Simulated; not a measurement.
# RbIO3 (R3m): H_i (bond centre, by O), q = −1, part 2 of 2

Wanted: the geometry of H_i (bond centre, by O) at charge −1 in RbIO3 (R3m), and the states that it brings. We take a cell of 60 host atoms with 1 H put in.

Plane-wave PAW DFT, PBEsol; relaxation and single points of a defect supercell at fixed charge in a uniform background.

So far: Starting point; Relaxing the atoms, PBEsol.

**2. Relaxing the atoms, PBEsol (continued)**

Level of this step: plane-wave PAW DFT, PBEsol; relaxation of all atoms of a defect supercell at fixed charge in a uniform background.

Step by step (22 of 33):

| step | energy less that of the first step (eV) | largest force component (eV/Å) |
| --- | --- | --- |
| 1 | 0.0000 | 81.2524 |
| 3 | -22.1984 | 7.9217 |
| 4 | -24.1588 | 2.5450 |
| 6 | -24.8925 | 0.8415 |
| 7 | -24.9728 | 0.4494 |
| 9 | -25.1276 | 0.6343 |
| 10 | -25.1682 | 2.2733 |
| 12 | -25.2739 | 0.6620 |
| 13 | -25.4643 | 0.2972 |
| 15 | -25.5025 | 0.1325 |
| 16 | -25.5083 | 0.0989 |
| 18 | -25.5222 | 0.1370 |
| 19 | -25.5278 | 0.1827 |
| 21 | -25.5442 | 0.6322 |
| 22 | -25.5497 | 0.9786 |
| 24 | -25.5701 | 0.2968 |
| 25 | -25.5830 | 0.1235 |
| 27 | -25.5897 | 0.0643 |
| 28 | -25.5915 | 0.0520 |
| 30 | -25.5937 | 0.0280 |
| 31 | -25.5945 | 0.0287 |
| 33 | -25.5950 | 0.0119 |

Relaxation step 12 was tried and not accepted.

The atoms that moved most (Å, from the sites as typed, ahead of the random displacement, the mean shift of all atoms taken out):

```csv
atom,dx,dy,dz,length
H61,-0.402,0.918,-1.057,1.457
O29,-0.116,-0.872,0.274,0.922
O23,0.301,0.610,-0.182,0.704
I11,-0.283,-0.281,-0.348,0.529
O52,-0.116,-0.013,-0.315,0.336
O22,0.221,0.011,0.235,0.323
O14,-0.085,-0.221,-0.202,0.312
O58,0.138,-0.097,0.201,0.262
```

The largest force component ends at 0.0119 eV/Å, within the tolerance of 0.02 eV/Å. The energy fell by 25.60 eV, counted from the randomly displaced start.

Neighbours of H61 at the end:

```csv
atom,distance (Å)
O23,0.978
O58,2.229
I11,2.303
I40,2.417
Rb4,2.926
Rb1,3.008
O43,3.078
O14,3.258
```

Among the bonds that opened: O23–I11 1.83 to 2.67 Å.

**3. Levels and charges at this geometry**

The relaxed structure is kept and the sampling changed to a 2×2×2 shifted mesh. This run also reports how far each state near the gap is spread.

The sampling is now a 2×2×2 shifted mesh.

Contents of qm1.point/input.yaml:

```yaml
crystal:
  checkpoint: "../qm1.relax.run"
  host: checkpoint
total_charge: -1
basis:
  ecutwfc: 420
  xc_grid: 2
hamiltonian:
  xc: pbesol
kpoints:
  mp_grid: { grid: [2, 2, 2], shift: [0.5, 0.5, 0.5] }
scf:
  occupations: { method: fermi_dirac, width: 0.01 }
  max_iter: 80
output:
  forces: true
  eigenvalues: true
  charged_corrections:
    epsilon: [4.11, 4.11, 3.51]
    static_epsilon: [9.15, 9.15, 7.48]
    defect_position: [0.509396, 0.436964, 0.317734]
  eigenstates: { localisation: true }
  populations: true
  band_densities: [{ bands: [v1, v1] }, { bands: [c1, c1] }]
  write_density: true
  write_potential: true
  volumetric_format: npy
checkpoint:
  read: "../qm1.relax.run"
  write: "../qm1.point.run"
  compress: false
  write_wavefunctions: false
  write_every: 100000
```

Launch:

```sh
dft run input.yaml --threads 4 --pin off --max-ram 7536MiB --backend cpu --events-out ev --progress --plain --runs-dir out
```

Numbers of over 12 decimals in the logs are rounded to 6 here.

The program printed:

```text
[...]
crystal.checkpoint: the structure is that of <dir>, a `relax` run, at its step 33: its result, under pbesol at a charge of -1 e; 61 atoms read, 0 with a starting moment; crystal.structure_sha256 for this input is
[...]
Crystal: 61 atoms, lattice volume = 1080.247 Å³
Basis set: ecut = 420 eV, 21113 PW (Γ), exchange–correlation on 144×144×180 points (8 copies of the dense FFT grid, shifted against one another)
Bands: 326, of which v1, the nominal top of the filled ones, is band 265 counted from 1 (264 counted from 0)
Symmetry: 1 space group operations
[...]
k-points: 4 of 8 (time reversal used)
[...]
Stability of the state it starts from, as read at its close in the unpolarized treatment: not read negative (Ritz values of 1 − χ₀K, real part plus size of imaginary part, from 1.0 to 1.2, by its mixing steps under no symmetry)
[...]
iter 1 solved again at ethr=1.52e-6 eV; its pass at ethr=3.10e-3 eV (dr2=8.03e-3 eV) is discarded
[...]
SCF iter   8: F=-147957.335822 eV  HF=-147957.335822 eV  |F-HF|=2.65e-9  |Δ(HF+E_count)|=   8.50e-9  Δρ=1.26e-6  dr2=1.88e-8  ethr=1.89e-11  ⟨swp⟩=9.0  Hψ=8139  notcnv=0
SCF 1 converged in 8 iterations: F = -147957.335822 eV  dr2 = 1.88e-8
[...]
SCF converged after 8 iterations
Free energy (F): -147957.335822 eV
[...]
Internal energy: -147957.335822 eV  (E = F + TS)
E sigma→0 (E₀):  -147957.335822 eV
Fermi energy:    7.586990 eV
[...]
--- Forces (eV/Å), atoms counted from 1 ---
  atom   1  Rb     0.00102921     0.00169399     0.00065228
  atom   2  Rb    -0.00557508     0.00088534     0.00431527
  [... 2 atoms left out ...]
  atom   5  Rb    -0.00180767     0.00269518     0.00319203
  [... 5 atoms left out ...]
  atom  11  I      0.03359684    -0.06043632     0.08230451
  [... 2 atoms left out ...]
  atom  14  O     -0.01585749     0.02455557     0.00104773
  [... 2 atoms left out ...]
  atom  17  O     -0.00168303    -0.00986572     0.00877487
  [... 5 atoms left out ...]
  atom  23  O     -0.03403633    -0.02475816    -0.05534947
  [... 5 atoms left out ...]
  atom  29  O     -0.01330352     0.03291434    -0.02214384
  atom  30  O     -0.00234941    -0.00802722    -0.00423680
  [... 1 atom left out ...]
  atom  32  Rb    -0.00101806     0.00113771     0.00026908
  [... 28 atoms left out ...]
  atom  61  H      0.01009606     0.00730826    -0.00137887
  max |Σ_I F_I| component: 1.55e-4 eV/Å
[...]
F Makov-Payne    = n/a  (the rows are of the electrons' constant alone; dft place-levels tells what screens the charge)
[...]
--- Band table (eV) ---
[...]
[... further k-points left out ...]
--- Löwdin populations: 61 sites ---
  site symbol       q [e]
     0     Rb      8.2287
     1     Rb      8.2367
  [... 2 atoms left out ...]
     4     Rb      8.2289
  [... 5 atoms left out ...]
    10      I     15.5698
  [... 2 atoms left out ...]
    13      O      6.9111
  [... 2 atoms left out ...]
    16      O      6.8954
  [... 5 atoms left out ...]
    22      O      6.8657
  [... 5 atoms left out ...]
    28      O      6.8712
    29      O      6.8819
  [... 1 atom left out ...]
    31     Rb      8.2285
  [... 28 atoms left out ...]
    60      H      0.6904
  spilling = 0.009751 (of n_electrons = 530.000000)
--- Band densities, each state counted as filled ---
  window                                       electrons  max residual (eV)  cut levels
  bands: [v1, v1]                               2.000000             2.8e-9           0
  bands: [c1, c1]                               2.000000             1.3e-4           0
```

The job ended after 1.8 min (4 threads of Arm Neoverse V2, shared host; peak memory 5.7 GiB).

Under PBEsol at a 2×2×2 shifted mesh the largest force component on this structure is 0.14 eV/Å, so it isn't at rest in these settings.

States next to the filling edge at the first k-point, on the run's own zero (eigenstates.tsv). The participation number counts the atoms that a state is spread over, of 61; bands count from 0.

```csv
spin,band,energy (eV),occupation,participation,largest share on,share
both,259,5.186,2.00,26.8,O52,0.10
both,260,5.246,2.00,26.2,O52,0.11
both,261,5.380,2.00,18.9,O24,0.12
both,262,5.484,2.00,18.3,O52,0.14
both,263,5.805,2.00,13.9,O52,0.16
both,264,6.749,2.00,5.8,I11,0.32
both,265,8.587,0.00,31.3,I11,0.08
both,266,8.712,0.00,36.4,I11,0.07
both,267,8.940,0.00,36.1,I38,0.06
both,268,9.323,0.00,28.7,I41,0.10
both,269,9.445,0.00,31.5,I11,0.09
```

Under PBEsol at the first k-point of a 2×2×2 shifted mesh, the highest filled state is spread over 6 of 61 atoms, and the lowest empty one, 1.84 eV above it, is spread over 31 of 61 atoms.

Valence electrons by atom (Löwdin), nearest atoms first, with the excess over far atoms of the same element, which can also hold differences between inequivalent host sites (the log counts sites from 0):

| atom | distance from the centre (Å) | electrons | excess |
| --- | --- | --- | --- |
| I11 | 1.12 | 15.570 | 0.934 |
| H61 | 1.46 | 0.690 | - |
| O23 | 1.58 | 6.866 | -0.051 |
| O14 | 2.33 | 6.911 | -0.005 |
| O17 | 2.78 | 6.895 | -0.021 |
| O29 | 2.91 | 6.871 | -0.045 |
| O30 | 2.97 | 6.882 | -0.035 |
| Rb5 | 3.33 | 8.229 | -0.001 |

Smooth density of the highest filled band in the bc plane at fractional x = 0.509, through the centre, with atoms of I and O and H within 0.45 Å of it.

Ten steps, logarithmic in the rise over the least value, from '_' (-0.04 × 1e-1 Å⁻³) to '@' (5.53 × 1e-1 Å⁻³), each cell a mean:
```
::::::....................::::::..........::::........::
....................::..................................
....................::::..........................::::..
................................................::::::..
........................................................
--::................................................::==
====::..............................................::==
::--::..............--::................................
..........::::........::::..............................
........____::..........................................
........................................................
..::::..........--====::................................
..::--::........--**##--................................
................--**%%++::..............................
..................--++==::..............................
............::----==--::..............::::..............
............::--++**##**--..----::......::..............
............::--++##%%##++::++**++--::..................
....::::........--++****==++######++--..................
..................::----..--**####++--..................
................--++%%%%--::--++++--::..................
................--++%%@@@@%%==......::====::............
..--::....__......::--==@@%%**--....::====::............
==++++::..::::::........==++==--::......::--::........--
```
Columns run along b (10.1 Å), rows up along c (12.6 Å). Atoms in or near the plane, at fractional coordinates: I at (0.18, 0.08), I at (0.47, 0.23), I at (0.85, 0.42), O at (0.07, 0.22), O at (0.36, 0.45), O at (0.72, 0.05), O at (0.04, 0.01), O at (0.42, 0.09), O at (0.72, 0.34), I at (0.17, 0.60), I at (0.51, 0.75), I at (0.84, 0.91), O at (0.01, 0.73), O at (0.36, 0.88) and more.

Smooth density of the lowest empty band in the bc plane at fractional x = 0.509, through the centre, with atoms of I and O and H within 0.45 Å of it.

Ten steps, logarithmic in the rise over the least value, from '_' (0.00 × 1e-2 Å⁻³) to '@' (2.86 × 1e-2 Å⁻³), each cell a mean:
```
::****--::++****++==::......____________....__::==++==--
::::::..__::--======----..______________::========++++==
--::..______..::--++**%%++__..::..__::----::====----++==
::..____________..--++##==--++++==--::++##==::==--------
::..________________..::--==**##**++----====..::::::....
++==..__......________::==++**++****==--..______....::--
****--..------::::--==--::==**++++**++--::________..==**
--::..::==**++++====**%%**--++**##**++==::..________..--
__..::..==++****++==++%%##----++****++==--..____________
__..--==++====++++--------::__::--======++==::__________
::==----======----::......______....::==##%%==__......__
--**%%**--++++--::::..________________--++**----====--::
==++++++::..::::==**++::________________..::--++******==
==--::..________::==##**::____......____..--++++++++**++
==--::..________..::----::::::::::::--====--::++**++****
++--::..____________..--==++====----==**%%%%--==**####**
==--::..________......--++******++====++####==..==****++
--==++--..____..::------++++****++==--------::__..------
--**%%##--__......::==++%%%%========--::....________....
..==**++::::--::..__::--++**++--::::::....______________
__..::--==++++==::::**@@##--==--::......::..____________
....==++++++==++==::++@@@@==..::......::++==..______....
**==::--==++==++++==--++**==::......--++****::__....::==
**%%##::==++******==--------::..____..--==--..::------==
```
Columns run along b (10.1 Å), rows up along c (12.6 Å). Atoms in or near the plane, at fractional coordinates: I at (0.18, 0.08), I at (0.47, 0.23), I at (0.85, 0.42), O at (0.07, 0.22), O at (0.36, 0.45), O at (0.72, 0.05), O at (0.04, 0.01), O at (0.42, 0.09), O at (0.72, 0.34), I at (0.17, 0.60), I at (0.51, 0.75), I at (0.84, 0.91), O at (0.01, 0.73), O at (0.36, 0.88) and more.

Valence density in the bc plane at fractional x = 0.509, through the centre, with atoms of I and O and H within 0.45 Å of it. It is the smooth field of the valence electrons, not physical close to the nuclei.

Ten steps, logarithmic in the rise over the least value, from '_' (0 e/Å³) to '@' (15 e/Å³), each cell a mean:
```
++****==::::::::::::....____________..::--==++**==::::::
..::::....____..--++++==::________....::--++%%@@%%++--..
______________..==**%%##==::____..::==++++==##@@@@**--::
________________::==****++--::....--**####**====++==--..
::..______________..--==++****==::::==**##++--::::::::--
**++::..__________..::--**@@@@%%==::..::--::......::==**
%%##++::..______..--====++%%@@%%++--..____________..==##
****==----::....::++####**==++++==::..______________::==
::--==**%%##==::::==**##**==::::....::::::..__________..
..::==%%@@@@##==::..::====::..____..==****++::..________
--====++##%%**==::........________..==**%%##==::______::
++####**==--------==--..____________::==****==--::....::
==**##**==::..--++####++::____________..::==++**++--::::
..--====::....--++####**==..________..::::==##@@@@##--::
..____..______::==++++==::..______..--++++==**%%@@##==::
..______________..::::::....______..==##%%##++======--::
::::::..________..::--------::..____::++##**==::::......
==****==::______..::--**%%##++--..____..::--::..____..::
++##%%##==..______..--**@@@@%%==::..__________________::
::++**++==::..____..--==**##**==::..____________________
..::--==++==--::..--++**++==--::......::....____________
::::--##@@@@##==::--**%%##**--....::==****==::______..::
****++++%%@@%%++::::--****++--..__..==##%%##==::____::==
##%%**====++++--::......::::..______::++****==--....::++
```
Columns run along b (10.1 Å), rows up along c (12.6 Å). Atoms in or near the plane, at fractional coordinates: I at (0.18, 0.08), I at (0.47, 0.23), I at (0.85, 0.42), O at (0.07, 0.22), O at (0.36, 0.45), O at (0.72, 0.05), O at (0.04, 0.01), O at (0.42, 0.09), O at (0.72, 0.34), I at (0.17, 0.60), I at (0.51, 0.75), I at (0.84, 0.91), O at (0.01, 0.73), O at (0.36, 0.88) and more.

From the caveats of place-levels on the PBEsol run of this state at a 2×2×2 shifted mesh, each cut to its opening words:

- charge −1: it parts from the run at its places by a charge that spreads by about 2.1 Å along one vector (2 Å or more is wide), by its potential at epsilon [4.11, 4.11, [...]
- charge −1: its alignment with the host at atomic sites is doubtful: the mean over the far sites moves by +0.0743 eV from their farther parts to their nearer, more than [...]
- charge −1: the far atoms show a dipole or second moment of the defect's charge, for which the correction takes or leaves out 0.058 eV: further moments aren't read, and [...]

**4. What came out**

* charge: −1
* total moment: none, the run has no spin polarisation
* energy gained in the first finished relaxation of this state as set up: 25.60 eV, from the start as set up
* largest displacement from the places given at the start: 1.46 Å
* neighbours of H61: O 0.98, O 2.23, I 2.30, I 2.42, Rb 2.93, Rb 3.01 Å
* highest filled state at the first k-point: spread over 6 of 61 atoms
* lowest empty state at the first k-point: 1.84 eV above it, spread over 31 of 61 atoms

What this shows: At charge −1 the cell relaxes by 25.60 eV from its start (a figure that depends in part on that start) in its first finished relaxation; after the last one (PBEsol) atoms stand up to 1.46 Å from the places given at the start; at the first k-point the highest filled state is spread over 6 of 61 atoms and the lowest empty one lies 1.84 eV above it. place-levels (PBEsol) holds charge −1 at 0 μB, and puts (0/−1) at 1.73 eV (no change of the lowest state) above the valence top, with a gap of 2.45 eV. The energy fell by 25.595 eV from the randomly displaced start; against the sites as typed, H61 ends farthest off, by 1.46 Å, once the mean shift is taken out. H61 ends 1.46 Å from where it was put, so the defect's name tells the start alone. Against a neutral run at the same places, place-levels reads the difference in charge as wide (2.09 Å where it is widest against the cell, wide from 2.03 Å); the carrier so read can be that of either run. Keep in mind: PBEsol makes the gap too small and tends to spread out bound carriers; spin–orbit coupling, which can matter with heavy atoms, is left out; force components of up to 0.14 eV/Å remain in a run at the final settings.

[Logs are printed without paths, hosts, clocks, repeated set-up lines and the standing remarks that a program may print on its own settings, such as how far it seeks lower states.]

[Hosts, paths, dates, database ids (printed as entryN), source tags and the programs' standing remarks are cut or masked in the printed files.]

[A defect's name tells the site on which it was built; relaxed atoms can leave that site.]

[For some hosts the program warned that the k-mesh of the response run may be too coarse for force constants and the static dielectric constant; such warnings are not shown here.]
